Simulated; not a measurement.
# Effective band structure of Sc2BC2 with N on a C site

How much of the parent's band structure survives the defect in Sc2BC2 with N on a C site?

Program: an electronic-structure code. Level of theory: DFT, PBE, plane-wave PAW, default files, scalar-relativistic. Results are calculated unless marked as measured.

## Step 1: The host crystal

The structure is tetragonal, space group I4/mmm (No. 139). The conventional cell has a = 3.326 Å, b = 3.326 Å, c = 10.674 Å, α = 90.00°, β = 90.00°, γ = 90.00°. Nearest to Sc lie 5 C at 2.24 to 2.36 Å and 4 B at 2.86 Å. Nearest to C lie 1 B at 1.47 Å and 5 Sc at 2.24 to 2.36 Å. B has 2 C at 1.47 Å and 8 Sc at 2.86 Å nearest. Farther neighbours are not listed.

## Step 2: The host crystal

The perfect host is the reference for the supercell.

File input.yaml:

```yaml
crystal:
  lattice:
    - [-1.66295, 1.66295, 5.33705]
    - [1.66295, -1.66295, 5.33705]
    - [1.66295, 1.66295, -5.33705]
  atoms:
    - { symbol: Sc, position: [0.65241, 0.65241, 0.0] }
    - { symbol: Sc, position: [0.34759, 0.34759, 0.0] }
    - { symbol: C, position: [0.86184, 0.86184, 0.0] }
    - { symbol: C, position: [0.13816, 0.13816, 0.0] }
    - { symbol: B, position: [0.0, 0.0, 0.0] }
kpoints:
  mp_grid: { grid: [10, 10, 10] }
scf:
  occupations: { method: fermi_dirac, width: 0.05 }
  n_extra_bands: 4
hamiltonian:
  xc: pbe
  pseudopotentials: { kind: paw }
output:
  forces: true
  stress: true
```

Command:

```
$ dft run input.yaml --threads 2 --pin off --max-ram 6144MiB --backend cpu --events-out ev --progress --plain --runs-dir out
```

Numbers of over 12 decimals in the logs are rounded to 6 here.

The log of the run:

```text
basis.fft_grid_basis auto: the FFT boxes are laid along the combinations [[1, 0, 1], [0, 1, 1], [0, 0, 1]] of the cell's own vectors, 3.326, 3.326 and 5.832 Å long. The dense box has 24×24×40 points. Along the cell's own vectors, as sized, it would have 40×40×40, 2.78 times as many. Of the 16 symmetry operations that the crystal satisfies within crystal.symmetry.tolerance (time reversal apart; of a slab, those that k [...]
scf.n_extra_bands = 4 over 17 filled bands (N_el = 33.0): the run solves 21 bands
Engine: dft, aarch64-unknown-linux-gnu
Pseudopotentials: kind: paw
Pseudopotential: Sc, paw, valence charge 11, recommended cutoff 420 eV (normal), Sc.paw
Pseudopotential: C, paw, valence charge 4, recommended cutoff 420 eV (normal), C.paw
Pseudopotential: B, paw, valence charge 3, recommended cutoff 420 eV (normal), B.paw
Functional definition: PBE
  parameter kappa = 0.804
  parameter beta = 0.066725
  exchange = pbe_x(kappa = kappa, mu = beta*pi^2/3)
  correlation = pbe_c(beta = beta)
Crystal: 5 atoms, lattice volume = 59.036 Å³
Basis set: ecut = 420 eV, 1173 PW (Γ), FFT grids on a1+a3, a2+a3, a3, exchange–correlation on 48×48×80 points (8 copies of the dense FFT grid, shifted against one another)
Bands: 21, of which v1, the nominal top of the filled ones, is band 17 counted from 1 (16 counted from 0)
Symmetry: 16 space group operations
Space group: I4/mmm (ITA 139), of the structure as read, at distance tolerance 3.9e-5 Å
k-points: 102 of 1000
Non-local potential: Sc, projectors of the file, l = 0: 3, l = 1: 2, l = 2: 3, l = 3: 1
Non-local potential: C, projectors of the file, l = 0: 2, l = 1: 2, l = 2: 1
Non-local potential: B, projectors of the file, l = 0: 2, l = 1: 2, l = 2: 1
PAW form: soft (Blöchl's): semilocal exchange-correlation on the pseudo side does not see the compensation charge
PAW one-centre angular grid: Sc, 590 points (default); XC on 64 Gauss nodes
PAW one-centre angular grid: C, 110 points (default); XC on 64 Gauss nodes
PAW one-centre angular grid: B, 110 points (default); XC on 64 Gauss nodes
Initial density: superposition of atomic densities (neutral atoms: chi_scale 0, normalization atom), corrected by the library's trained network
Initial wavefunctions: pseudopotential atomic-orbital guess
Functional: x = pbe(κ = 0.804, μ = 0.219515), c = pbe(β = 0.066725)
SCF iter   1: F=—  HF=-4932.315646 eV  |F-HF|=—  |Δ(HF+E_count)|=         —  Δρ=3.88e-3  dr2=1.03e-2  ethr=1.77e-3  ⟨swp⟩=4.1  Hψ=8638  notcnv=0
preconditioner: auto → Kerker (q_TF=auto, 2.476 Å⁻¹)  [metal: Δε(μ)=0.013 eV  Ē_g=7.439 eV  σ=0.050 eV  W_gap=0.07  n_scr=12 (ndim 8)  ℏωp=19.9 eV  f_vac=0.000  D(μ)=1.88/eV (n_scr^D=12)]
SCF iter   2: F=—  HF=-4932.313891 eV  |F-HF|=—  |Δ(HF+E_count)|=   1.75e-3  Δρ=1.99e-3  dr2=2.86e-3  ethr=3.13e-5  ⟨swp⟩=1.9  Hψ=3459  notcnv=0
SCF iter   3: F=—  HF=-4932.313538 eV  |F-HF|=—  |Δ(HF+E_count)|=   3.54e-4  Δρ=4.98e-4  dr2=2.39e-4  ethr=8.68e-6  ⟨swp⟩=2.2  Hψ=3119  notcnv=0
SCF iter   4: F=—  HF=-4932.313514 eV  |F-HF|=—  |Δ(HF+E_count)|=   2.35e-5  Δρ=1.76e-4  dr2=2.30e-5  ethr=7.24e-7  ⟨swp⟩=2.0  Hψ=2978  notcnv=0
SCF iter   5: F=—  HF=-4932.313488 eV  |F-HF|=—  |Δ(HF+E_count)|=   2.62e-5  Δρ=5.42e-5  dr2=1.86e-6  ethr=6.96e-8  ⟨swp⟩=2.4  Hψ=3059  notcnv=0
SCF iter   6: F=—  HF=-4932.313488 eV  |F-HF|=—  |Δ(HF+E_count)|=   2.93e-7  Δρ=1.22e-5  dr2=1.24e-7  ethr=5.64e-9  ⟨swp⟩=2.1  Hψ=2875  notcnv=0
SCF iter   7: F=-4932.313488 eV  HF=-4932.313488 eV  |F-HF|=2.21e-9  |Δ(HF+E_count)|=   1.58e-8  Δρ=2.96e-6  dr2=8.74e-9  ethr=3.03e-10  ⟨swp⟩=4.0  Hψ=6511  notcnv=0
SCF 1 converged in 7 iterations: F = -4932.313488 eV  dr2 = 8.74e-9
  greatest PAW one-centre occupation: 0.998 electrons in one spin orbital (limit 2), on the Sc atom at site 1 (counted from 0), in its partial waves of l = 0
SCF converged after 7 iterations
Free energy (F): -4932.313488 eV
Harris-Foulkes:  -4932.313488 eV  (|F-HF|=2.21e-9)
Internal energy: -4932.297789 eV  (E = F + TS)
E sigma→0 (E₀):  -4932.305639 eV
Entropy (-TS):   -0.015699 eV (-3.140 meV/atom)
Fermi energy:    11.254893 eV
--- Per-component energies (eV) ---
  E_band       = -239.374350
  E_kinetic    = 752.981374
  E_local      = -1717.073341  (includes V_loc(G=0)·N_el)
  E_nonlocal   = 228.130130
  E_hartree    = 581.286883
  E_xc         = -340.250123
  E_vxc        = -420.028081  (∫ρ·V_xc dr)
  E_paw        = -2186.593218  (= ΣΔE_a)
  E_vpaw       = -245.958522  (= ΣTr[D̂ρ^β])
  E_aug_tail   = 0.000033  (compensation charges beyond the density's cutoff)
  E_ewald      = -2250.779527
  E_smearing   = -0.015699  (= −TS)
  E_closure    = 0.000000  (closes the sum)
  Σ components = -4932.313488   (vs F -4932.313488, Δ=0.00e0)
--- Forces (eV/Å), atoms counted from 1 ---
  atom   1  Sc     0.00000000     0.00000000    -0.01703195
  atom   2  Sc     0.00000000     0.00000000     0.01703195
  atom   3  C      0.00000000     0.00000000    -0.28935626
  atom   4  C     -0.00000000    -0.00000000     0.28935626
  atom   5  B     -0.00000000     0.00000000    -0.00000000
  max |Σ_I F_I| component: 4.34e-18 eV/Å
--- Stress (GPa, compression-positive) ---
        1.051415       0.000000      -0.000000
        0.000000       1.051415      -0.000000
        0.000000       0.000000       1.946234
  P = ⅓ Tr σ = 1.3497 GPa (13.497 kbar)
```

Elapsed: 3.7 s, on 2 threads of Arm Neoverse V1, shared host; peak memory 0.4 GiB.

Numbers from this step:

```
free energy             : -4932.3135 eV
energy at zero smearing : -4932.3056 eV
smearing term TS        : 0.01570 eV
Fermi energy            : 11.25 eV
symmetry operations     : 16
pressure                : 1.350 GPa
```

Forces of up to 0.29 eV/Å remain, so this geometry is not at rest at this level.

## Step 3: Relaxing the atoms

System of this step: Sc8B4C7N. The cell holds 20 atoms: 8 Sc, 7 C, 1 N and 4 B. Cell: a = 4.704 Å, b = 7.493 Å, c = 7.493 Å, α = 102.2°, β = 71.7°, γ = 108.3°. It derives from Sc2BC2. How the cell was made: dopant; site: C; dopant: N. Nearest the centre at fractional (0.138, 0.138, 0.862): N15 at 0.00 Å, B19 at 1.47 Å, Sc7 at 2.24 Å, Sc2 at 2.36 Å, Sc1 at 2.36 Å, Sc4 at 2.36 Å, C11 at 2.95 Å, C16 at 3.33 Å.

Atoms near a foreign or missing neighbour move off the ideal sites, so they are relaxed first.

File input.yaml:

```yaml
crystal:
  lattice:
    - [3.3259, 3.3259, 0.0]
    - [1.66295, -4.98885, 5.33705]
    - [4.98885, -1.66295, -5.33705]
  atoms:
    - { symbol: Sc, position: [0.65241, 0.15241, 0.84759] }
    - { symbol: Sc, position: [0.15241, 0.40241, 0.09759] }
    - { symbol: Sc, position: [0.65241, 0.65241, 0.34759] }
    - { symbol: Sc, position: [0.15241, 0.90241, 0.59759] }
    - { symbol: Sc, position: [0.34759, 0.84759, 0.15241] }
    - { symbol: Sc, position: [0.84759, 0.09759, 0.40241] }
    - { symbol: Sc, position: [0.34759, 0.34759, 0.65241] }
    - { symbol: Sc, position: [0.84759, 0.59759, 0.90241] }
    - { symbol: C, position: [0.86184, 0.36184, 0.63816] }
    - { symbol: C, position: [0.36184, 0.61184, 0.88816] }
    - { symbol: C, position: [0.86184, 0.86184, 0.13816] }
    - { symbol: C, position: [0.36184, 0.11184, 0.38816] }
    - { symbol: C, position: [0.13816, 0.63816, 0.36184] }
    - { symbol: C, position: [0.63816, 0.88816, 0.61184] }
    - { symbol: "N", position: [0.13816, 0.13816, 0.86184], spin: 0.3 }
    - { symbol: C, position: [0.63816, 0.38816, 0.11184] }
    - { symbol: B, position: [0.0, 0.5, 0.5] }
    - { symbol: B, position: [0.5, 0.75, 0.75] }
    - { symbol: B, position: [0.0, 0.0, 0.0] }
    - { symbol: B, position: [0.5, 0.25, 0.25] }
magnetization:
  spin_polarized: true
kpoints:
  mp_grid: { grid: [8, 8, 8] }
scf:
  occupations: { method: fermi_dirac, width: 0.05 }
  n_extra_bands: 22
hamiltonian:
  xc: pbe
  pseudopotentials: { kind: paw }
output:
  forces: true
relax:
  f_tol: 0.04
  max_steps: 40
```

The log of the run:

```text
[...]
Crystal: 20 atoms, lattice volume = 236.145 Å³
Basis set: ecut = 420 eV, 4613 PW (Γ), exchange–correlation on 64×108×108 points (8 copies of the dense FFT grid, shifted against one another)
Bands: 89, of which v1, the nominal top of the filled ones, is band 67 counted from 1 (66 counted from 0)
Symmetry: 4 space group operations
[...]
k-points: 95 of 512 (time reversal used)
[...]
Starting moments: Σ|m| = 0.3 μB on 1 of 20 sites
[...]
SCF iter   1: F=—  HF=-19873.684162 eV  |F-HF|=—  |Δ(HF+E_count)|=         —  Δρ=5.08e-2 (↑5.08e-2 ↓4.92e-2)  dr2=5.05e1  dr2_m=2.42e-2  M=0.042 μB ∫|m|=0.113 μB  β_m=0.30  ethr=3.10e-3  ⟨swp⟩=4.9  Hψ=63347  notcnv=0  defer=793
[...]
spin=Collinear: Kerker preconditioning applied to the charge; magnetization (m = ρ↑ − ρ↓) channel mixes plain (no charge-response kernel on spin).
SCF iter   2: F=—  HF=-19867.219835 eV  |F-HF|=—  |Δ(HF+E_count)|=    6.46e0  Δρ=3.08e-2 (↑3.08e-2 ↓2.98e-2)  dr2=2.21e1  dr2_m=1.56e-2  M=0.027 μB ∫|m|=0.087 μB  β_m=0.52  ethr=3.10e-3  ⟨swp⟩=2.3  Hψ=27977  notcnv=0  defer=2267
[...]
SCF iter   9: F=-19864.254740 eV  HF=-19864.254741 eV  |F-HF|=1.39e-6  |Δ(HF+E_count)|=   2.66e-5  Δρ=1.35e-5 (↑1.35e-5 ↓1.32e-5)  dr2=2.07e-6  dr2_m=4.02e-10  M=-0.000 μB ∫|m|=0.000 μB  ethr=2.60e-8  ⟨swp⟩=2.0  Hψ=51631  notcnv=0
WARN: the starting moments were not kept: the SCF closed with an absolute magnetisation of 9.8e-5 μB, where they sum to 0.3 μB in size (1 site). That is at most 0.1 of that sum. Measured as dr2_m measures the in/out step, that magnetisation stands 2.2e-10 eV from none, at or under the dr2_threshold of 4.0e-5 eV: it is no larger than a step whose dr2_m would equal this threshold. The system may hold no moment; this SC [...]
SCF 1 converged in 9 iterations: F = -19864.254740 eV  dr2 = 2.07e-6
[...]
relax step   1: F+E_penalty+E_count = -19864.25473963 eV  Δ(F+E_penalty+E_count) = +0.000e0 eV  max|allowed force component| = 1.118e0 eV/Å  Δτ_max = 0.0000 Å  (9 SCF iters, dr2 threshold 4.00e-5 eV, accepted)
[...]
Starting moments: Σ|m| = 0.3 μB on 1 of 20 sites; this step starts from the density that it was given
[...]
iter 1 solved again at ethr=3.14e-5 eV; its pass at ethr=3.10e-3 eV (dr2=4.17e-2 eV) is discarded
[...]
SCF iter   4: F=-19864.314470 eV  HF=-19864.314486 eV  |F-HF|=1.62e-5  |Δ(HF+E_count)|=   6.30e-5  Δρ=6.12e-5 (↑6.06e-5 ↓6.12e-5)  dr2=4.24e-5  dr2_m=2.17e-8  M=0.000 μB ∫|m|=0.000 μB  ethr=5.87e-8  ⟨swp⟩=2.5  Hψ=53781  notcnv=0
the starting moments were not kept: the SCF closed with an absolute magnetisation of 7.7e-5 μB, where they sum to 0.3 μB in size (1 site). That is at most 0.1 of that sum. Measured as dr2_m measures the in/out step, that magnetisation stands 9.2e-10 eV from none, at or under the dr2_threshold of 7.8e-5 eV: it is no larger than a step whose dr2_m would equal this threshold.
SCF 2 converged in 4 iterations: F = -19864.314470 eV  dr2 = 4.24e-5
relax step   2: F+E_penalty+E_count = -19864.31447002 eV  Δ(F+E_penalty+E_count) = -5.973e-2 eV  max|allowed force component| = 6.857e-1 eV/Å  Δτ_max = 0.0377 Å  (4 SCF iters, dr2 threshold 7.81e-5 eV, accepted)
SCF iter   1: F=—  HF=-19864.328738 eV  |F-HF|=—  |Δ(HF+E_count)|=         —  Δρ=1.22e-3 (↑1.17e-3 ↓1.22e-3)  dr2=2.55e-2  dr2_m=4.97e-5  M=-0.000 μB ∫|m|=0.002 μB  β_m=0.65  ethr=8.81e-5  ⟨swp⟩=3.0  Hψ=30582  notcnv=0  defer=2347
[...]
SCF iter   5: F=-19864.328724 eV  HF=-19864.328728 eV  |F-HF|=3.41e-6  |Δ(HF+E_count)|=   6.93e-6  Δρ=2.15e-5 (↑2.11e-5 ↓2.15e-5)  dr2=5.89e-6  dr2_m=5.61e-9  M=-0.000 μB ∫|m|=0.000 μB  ethr=2.21e-8  ⟨swp⟩=2.0  Hψ=48074  notcnv=0
[...]
SCF 3 converged in 5 iterations: F = -19864.328724 eV  dr2 = 5.89e-6
relax step   3: F+E_penalty+E_count = -19864.32872419 eV  Δ(F+E_penalty+E_count) = -1.425e-2 eV  max|allowed force component| = 1.368e-1 eV/Å  Δτ_max = 0.0223 Å  (5 SCF iters, dr2 threshold 2.94e-5 eV, accepted)
SCF iter   1: F=—  HF=-19864.331139 eV  |F-HF|=—  |Δ(HF+E_count)|=         —  Δρ=4.45e-4 (↑4.45e-4 ↓4.37e-4)  dr2=7.62e-3  dr2_m=8.64e-7  M=0.000 μB ∫|m|=0.000 μB  β_m=0.65  ethr=3.46e-5  ⟨swp⟩=2.0  Hψ=27940  notcnv=0  defer=2348
[...]
SCF iter   7: F=-19864.330426 eV  HF=-19864.330426 eV  |F-HF|=4.97e-9  |Δ(HF+E_count)|=   1.79e-8  Δρ=1.20e-6 (↑1.19e-6 ↓1.20e-6)  dr2=1.25e-8  dr2_m=1.26e-12  M=0.000 μB ∫|m|=0.000 μB  ethr=7.52e-11  ⟨swp⟩=2.0  Hψ=53433  notcnv=0
[...]
SCF 4 converged in 7 iterations: F = -19864.330426 eV  dr2 = 1.25e-8
relax step   4: F+E_penalty+E_count = -19864.33042587 eV  Δ(F+E_penalty+E_count) = -1.702e-3 eV  max|allowed force component| = 1.970e-2 eV/Å  Δτ_max = 0.0133 Å  (7 SCF iters, accepted)
SCF converged after 7 iterations
Magnetization: 0.0000 μB (66.5000 up, 66.5000 down)
Absolute magnetization: 0.0000 μB (∫|ρ↑−ρ↓|, with the PAW one-centre terms)
[...]
Per-site moments (μB) at R_I (Å): [(3.9297350808503976e-8, 0.909895), (2.2254957030026298e-8, 0.911738), (1.5550019865357772e-9, 0.940472), (2.225495712736254e-8, 0.911738), (6.0211429802561615e-9, 0.923657), (3.6476200440897456e-9, 0.920044), (4.137395503528768e-8, 0.918264), (3.647619969449545e-9, 0.920044), (1.475460343820514e-9, 0.615792), (4.322559892432409e-10, 0.614581), (1.7289658844509994e-9, 0.608017), (4.3 [...]
Free energy (F): -19864.330426 eV
[...]
Internal energy: -19864.273456 eV  (E = F + TS)
E sigma→0 (E₀):  -19864.301941 eV
Entropy (-TS):   -0.056969 eV (-2.848 meV/atom)
Fermi energy:    11.370643 eV
[...]
--- Forces (eV/Å), atoms counted from 1 ---
  atom   1  Sc     0.00000000     0.00000000    -0.00014885
  atom   2  Sc    -0.01757416     0.01757416    -0.00027367
  atom   3  Sc     0.00000000     0.00000000     0.00367457
  atom   4  Sc     0.01757416    -0.01757416    -0.00027367
  atom   5  Sc    -0.00000000    -0.00000000    -0.00237127
  atom   6  Sc    -0.01190257     0.01190257     0.00255122
  atom   7  Sc    -0.00000000    -0.00000000     0.00726478
  atom   8  Sc     0.01190257    -0.01190257     0.00255122
  atom   9  C      0.00000000     0.00000000    -0.01196350
  atom  10  C      0.00782306    -0.00782306    -0.00097984
  atom  11  C      0.00000000     0.00000000     0.01663741
  atom  12  C     -0.00782306     0.00782306    -0.00097984
  atom  13  C     -0.00000000    -0.00000000     0.01493667
  atom  14  C      0.00322182    -0.00322182     0.00036523
  atom  15  N      0.00000000     0.00000000    -0.01970197
  atom  16  C     -0.00322182     0.00322182     0.00036523
  atom  17  B      0.00000000     0.00000000    -0.01426637
  atom  18  B     -0.00881110     0.00881110    -0.00280071
  atom  19  B     -0.00000000    -0.00000000     0.00825211
  atom  20  B      0.00881110    -0.00881110    -0.00280071
  max |Σ_I F_I| component: 3.80e-5 eV/Å
--- Relaxed structure (4 steps of the walk, 4 accepted, 0 SCFs on fresh bases) ---
  F+E_penalty+E_count = -19864.33042587 eV   max|allowed force component| = 1.970e-2 eV/Å
  atoms:
    - { symbol: Sc, position: [0.652398, 0.152398, 0.847602] }
    - { symbol: Sc, position: [0.152505, 0.404589, 0.099579] }
    - { symbol: Sc, position: [0.652519, 0.652519, 0.347481] }
    - { symbol: Sc, position: [0.152505, 0.900421, 0.595411] }
    - { symbol: Sc, position: [0.348228, 0.848228, 0.151772] }
    - { symbol: Sc, position: [0.847869, 0.098947, 0.403209] }
    - { symbol: Sc, position: [0.346387, 0.346387, 0.653613] }
    - { symbol: Sc, position: [0.847869, 0.596791, 0.901053] }
    - { symbol: C, position: [0.859049, 0.359049, 0.640951] }
    - { symbol: C, position: [0.359552, 0.608254, 0.889149] }
    - { symbol: C, position: [0.866114, 0.866114, 0.133886] }
    - { symbol: C, position: [0.359552, 0.110851, 0.391746] }
    - { symbol: C, position: [0.138452, 0.638452, 0.361548] }
    - { symbol: C, position: [0.638914, 0.890766, 0.612937] }
    - { symbol: N, position: [0.137836, 0.137836, 0.862164] }
    - { symbol: C, position: [0.638914, 0.387063, 0.109234] }
    - { symbol: B, position: [-0.00109608, 0.498904, 0.501096] }
    - { symbol: B, position: [0.499115, 0.750353, 0.752123] }
    - { symbol: B, position: [0.00420319, 0.00420319, -0.00420319] }
    - { symbol: B, position: [0.499115, 0.247877, 0.249647] }
```

Run time: 13 min. Hardware: 2 threads; peak memory 2.7 GiB.

The steps of the relaxation:

```tsv
step	energy less that of the first step (eV)	largest force component (eV/Å)
1	0.0000	1.1180
2	-0.0597	0.6857
3	-0.0740	0.1368
4	-0.0757	0.0197
```

Forces are held to the 4 operations that the run works with; a distortion that breaks them can't arise in this run.

The atoms that moved most (Å):

```tsv
atom	dx	dy	dz	length
C11	0.000	0.000	0.046	0.046
B19	0.000	0.000	0.045	0.045
C9	0.000	0.000	-0.030	0.030
C12	0.009	-0.009	-0.024	0.027
C10	-0.009	0.009	-0.024	0.027
Sc2	0.014	-0.014	0.001	0.020
Sc4	-0.014	0.014	0.001	0.020
C16	-0.012	0.012	0.008	0.019
```

This step gave:

```yaml
free_energy: -19864.3304 eV
energy_at_zero_smearing: -19864.3019 eV
smearing_term_ts: 0.05697 eV
fermi_energy: 11.37 eV
symmetry_operations: 4
```

The relaxation ends 3.8 meV an atom lower, with a largest force component of 0.020 eV/Å. The starting moments have collapsed: the run ends non-magnetic.

[end of part 1 of 3]

[Logs are printed without paths, hosts, clocks, repeated set-up lines and the standing remarks that a program may print on its own settings, such as how far it seeks lower states.]

[Hosts, paths, dates, database ids (printed as entryN), source tags and the programs' standing remarks are cut or masked in the printed files.]

[Maps of the electrostatic potential energy from the program leave out the sawtooth potential of an applied field or a dipole correction, so their vacuum need not be flat; work functions include it.]
